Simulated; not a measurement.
# V_Ti in TiO2 (Pbcn), charge −1, part 2 of 2

One charge state (−1) of a vacancy in TiO2 (Pbcn), run in a cell of 96 host atoms with 1 Ti taken out.

Plane-wave PAW DFT, r2SCAN; relaxation and single points of a defect supercell at fixed charge in a uniform background.

So far: Set-up; Geometry, r2SCAN.

### Step 3. Single point on the relaxed structure

Level of this step: plane-wave PAW DFT, r2SCAN; single point of a charged defect supercell on the structure relaxed with r2SCAN; PAW set soft_1.

The relaxed structure is kept and the sampling changed to a 2×2×2 shifted mesh. This run also reports how far each state near the gap is spread, and the spin density at the nuclei.

The sampling is now a 2×2×2 shifted mesh.

File qm1_M3.point/input.yaml:

```yaml
crystal:
  checkpoint: "../qm1_M3.relax.run"
  host: checkpoint
total_charge: -1
basis:
  ecutwfc: 500
  xc_grid: 2
hamiltonian:
  xc: r2scan
  pseudopotentials: { kind: paw, paw: { folder: soft_1 } }
kpoints:
  mp_grid: { grid: [2, 2, 2], shift: [0.5, 0.5, 0.5] }
magnetization:
  spin_polarized: true
  initial_magnetization: 3
  spin_locking: { lock_magnetization: hard }
scf:
  occupations: { method: fermi_dirac, width: 0.01 }
  max_iter: 80
output:
  forces: true
  eigenvalues: true
  charged_corrections:
    epsilon: [8.12, 6.56, 7.66]
    static_epsilon: [96.87, 32.6, 88.34]
    defect_position: [0.5, 0.412091, 0.625]
  eigenstates: { localisation: true }
  populations: true
  efg: {}
checkpoint:
  read: "../qm1_M3.relax.run"
  write: "../qm1_M3.point.run"
  compress: false
  write_wavefunctions: false
  write_every: 100000
```

Run with:

```bash
dft run input.yaml --threads 32 --pin off --max-ram 56524MiB --backend cuda --events-out ev --progress --plain --runs-dir out --max-vram 78GiB
```

Numbers of over 12 decimals in the logs are rounded to 6 here.

Output:

```text
[...]
crystal.checkpoint: the structure is that of <dir>, a `relax` run, at its step 13: its result, under r2scan at a charge of -1 e; 95 atoms read, 0 with a starting moment; crystal.structure_sha256 for this input is
[...]
Crystal: 95 atoms, lattice volume = 981.528 Å³
Basis set: ecut = 500 eV, 24899 PW (Γ), exchange–correlation on 144×162×144 points (8 copies of the dense FFT grid, shifted against one another)
Bands: 475, of which v1, the nominal top of the filled ones, is band 379 counted from 1 (378 counted from 0)
Symmetry: 1 space group operations
[...]
k-points: 4 of 8 (time reversal used)
[...]
Stability of the state it starts from, as read at its close in the collinear treatment: not read, because the mixer in use, unlike msr1, does not test its closes by its own steps (another_mixer); its run was given moments
Starting moments: Σ|m| = 3 μB on 95 of 95 sites; this step starts from the density that it was given
[...]
iter 1 solved again at ethr=1.57e-7 eV; its pass at ethr=3.10e-3 eV (dr2=1.19e-3 eV) is discarded
SCF iter   1: F=—  HF=-114152.881517 eV  |F-HF|=—  |Δ(HF+E_count)|=         —  Δρ=9.32e-5 (↑6.24e-5 ↓9.32e-5)  dr2=1.47e-4  dr2_τ=1.96e-6  dr2_m=9.81e-6  M=3.000 μB ∫|m|=3.642 μB  β_m=1.20  ethr=1.57e-7  ⟨swp⟩=4.0  Hψ=25042  notcnv=0
[...]
SCF 1 converged in 7 iterations: F = -114152.888402 eV  dr2 = 9.62e-8
[...]
SCF converged after 7 iterations
[...]
--- Löwdin populations: 95 sites ---
  site symbol       q [e]    m [muB]
     0     Ti     10.5267    -0.0408
     1     Ti     10.5193    -0.0035
  [... 14 atoms left out ...]
    16      O      6.3989     0.8858
  [... 1 atom left out ...]
    18      O      6.4178     0.8462
  [... 1 atom left out ...]
    20      O      6.7023     0.0387
  [... 25 atoms left out ...]
    46      O      6.5837     0.0127
  [... 6 atoms left out ...]
    53      O      6.5708     0.0023
  [... 5 atoms left out ...]
    59      O      6.7001     0.0139
  [... 6 atoms left out ...]
    66      O      6.4030     0.8775
  [... 7 atoms left out ...]
    74     Ti     10.5132    -0.0014
  [... 11 atoms left out ...]
    86     Ti     10.5173    -0.0412
  [... 5 atoms left out ...]
    92      O      6.5840     0.0086
  [... 2 atoms left out ...]
  spilling = 0.003223 (of n_electrons = 757.000000)
```

Wall time 11 s (1 × NVIDIA GB200 with 32 threads of Arm Neoverse V2, shared host); peak memory 3.5 GiB.

Under r2SCAN at a 2×2×2 shifted mesh the largest force component on this structure is 0.03 eV/Å.

From eigenstates.tsv, first k-point; energies on the run's zero. The participation number counts the atoms that a state is spread over, of 95; bands count from 0.

```
spin  band  energy (eV)  occupation  participation  largest share on  share
down   371        8.010        1.00           45.3               O83   0.06
down   372        8.023        1.00           43.9               O41   0.05
down   373        8.041        1.00           48.0               O67   0.05
down   374        8.061        1.00           31.7               O36   0.08
down   375        8.146        1.00           42.3               O19   0.07
down   376        8.194        1.00           16.4               O81   0.15
down   377        9.215        0.00            2.8               O19   0.59
down   378        9.390        0.00            4.9               O17   0.33
down   379        9.494        0.00            4.9               O67   0.32
down   380       11.394        0.00           29.2              Ti63   0.07
down   381       11.414        0.00           36.1              Ti37   0.06
  up   374        7.965        1.00           46.7               O56   0.05
  up   375        7.989        1.00           44.0               O70   0.06
  up   376        8.008        1.00           28.7               O83   0.10
  up   377        8.045        1.00           33.3               O36   0.07
  up   378        8.074        1.00           33.5               O35   0.08
  up   379        8.159        1.00           23.9               O81   0.13
  up   380       11.386        0.00           27.9               Ti3   0.08
  up   381       11.414        0.00           35.4              Ti13   0.06
  up   382       11.434        0.00           26.8              Ti72   0.10
  up   383       11.441        0.00           29.8              Ti84   0.09
  up   384       11.451        0.00           33.4              Ti52   0.06
```

Under r2SCAN at the first k-point of a 2×2×2 shifted mesh, the highest filled state is spin down, spread over 16 of 95 atoms, and the lowest empty one, 1.02 eV above it, is spin down, spread over 3 of 95 atoms.

Valence electrons by atom (Löwdin), nearest atoms first, with the excess over far atoms of the same element, which can also hold differences between inequivalent host sites (the log counts sites from 0):

```csv
atom,distance from the centre (Å),electrons,excess
O67,1.95,6.403,-0.314
O17,1.96,6.399,-0.318
O19,2.10,6.418,-0.299
O54,2.14,6.571,-0.146
O47,2.22,6.584,-0.133
O93,2.25,6.584,-0.133
Ti75,2.93,10.513,-0.008
Ti87,3.03,10.517,-0.004
```

The largest moments in the atoms' spheres: O17 0.74, O67 0.74, O19 0.70, O65 0.08, O64 0.06, O20 0.06 μB.

Isotropic hyperfine couplings from the contact spin densities (Fermi contact term with core polarisation, no dipolar part), the largest:

| atom | isotope | distance from the centre (Å) | contact spin density (e/Å³) | A (MHz) |
| --- | --- | --- | --- | --- |
| O19 | 17O | 2.10 | 0.717 | -21.5 |
| O67 | 17O | 1.95 | 0.673 | -20.2 |
| O17 | 17O | 1.96 | 0.671 | -20.1 |
| O65 | 17O | 3.37 | 0.179 | -5.4 |
| O64 | 17O | 3.53 | 0.142 | -4.3 |
| O20 | 17O | 3.54 | 0.132 | -3.9 |
| O9 | 17O | 4.24 | 0.105 | -3.1 |
| O71 | 17O | 4.23 | 0.0873 | -2.6 |
| O21 | 17O | 3.17 | 0.0853 | -2.6 |
| O23 | 17O | 4.08 | 0.0734 | -2.2 |

From the caveats of place-levels on the r2SCAN run of this state at a 2×2×2 shifted mesh, each cut to its opening words:

- charge −1 (3 μB): it parts from the run at its places by a charge that spreads by about 2.8 Å along one vector (1.9 Å or more is wide), by its potential at epsilon [8.12, 6.56, [...]
- charge −1 (3 μB): the far atoms show a dipole or second moment of the defect's charge, for which the correction takes or leaves out 0.106 eV: further moments aren't read, and [...]
- charge −1 (3 μB): its displacements don't fall off away from the defect: farther atoms stand 0.041 Å off the host's places
- charge −1 (3 μB): flagged: stability check not made

### Step 4. Results

- charge: −1
- total moment: 3.00 μB, locked in the input
- energy gained in the first finished relaxation of this state as set up: 3.33 eV, from the randomly displaced start
- largest displacement from the ideal sites: 0.20 Å
- atoms nearest to the centre: O 1.95, O 1.96, O 2.10, O 2.14, O 2.22, O 2.25 Å
- highest filled state at the first k-point: spin down, spread over 16 of 95 atoms
- lowest empty state at the first k-point: 1.02 eV above it, spin down, spread over 3 of 95 atoms
- largest moment in an atom's sphere: 0.74 μB on O17; 2 others come within a tenth of that
- largest contact hyperfine coupling: -21 MHz (17O, O19)

**Reading.** At charge −1 the cell relaxes by 3.33 eV from its start (a figure that depends in part on that start) in its first finished relaxation; after the last one (r2SCAN) atoms stand up to 0.20 Å from the ideal sites; at the first k-point the highest filled state is spread over 16 of 95 atoms and the lowest empty one lies 1.02 eV above it. place-levels (r2SCAN) holds charge −1 at 3 μB (lowest) and 1 μB (0.10 eV over the lowest), and puts (0/−1) at 0.27 eV (no change of the lowest state) and (−1/−2) at 0.24 eV (no change of the lowest state) above the valence top, with a gap of 3.05 eV. The energy fell by 3.333 eV from the randomly displaced start; against the sites as typed, O54 ends farthest off, by 0.20 Å, once the mean shift is taken out. Against a neutral run at the same places, place-levels reads the difference in charge as wide (2.79 Å where it is widest against the cell, wide from 1.91 Å); the carrier so read can be that of either run. What this leaves open: r2SCAN makes the gap too small and tends to spread out bound carriers.

[Logs are printed without paths, hosts, clocks, repeated set-up lines and the standing remarks that a program may print on its own settings, such as how far it seeks lower states.]

[Hosts, paths, dates, database ids (printed as entryN), source tags and the programs' standing remarks are cut or masked in the printed files.]

[A defect's name tells the site on which it was built; relaxed atoms can leave that site.]

[For some hosts the program warned that the k-mesh of the response run may be too coarse for force constants and the static dielectric constant; such warnings are not shown here.]
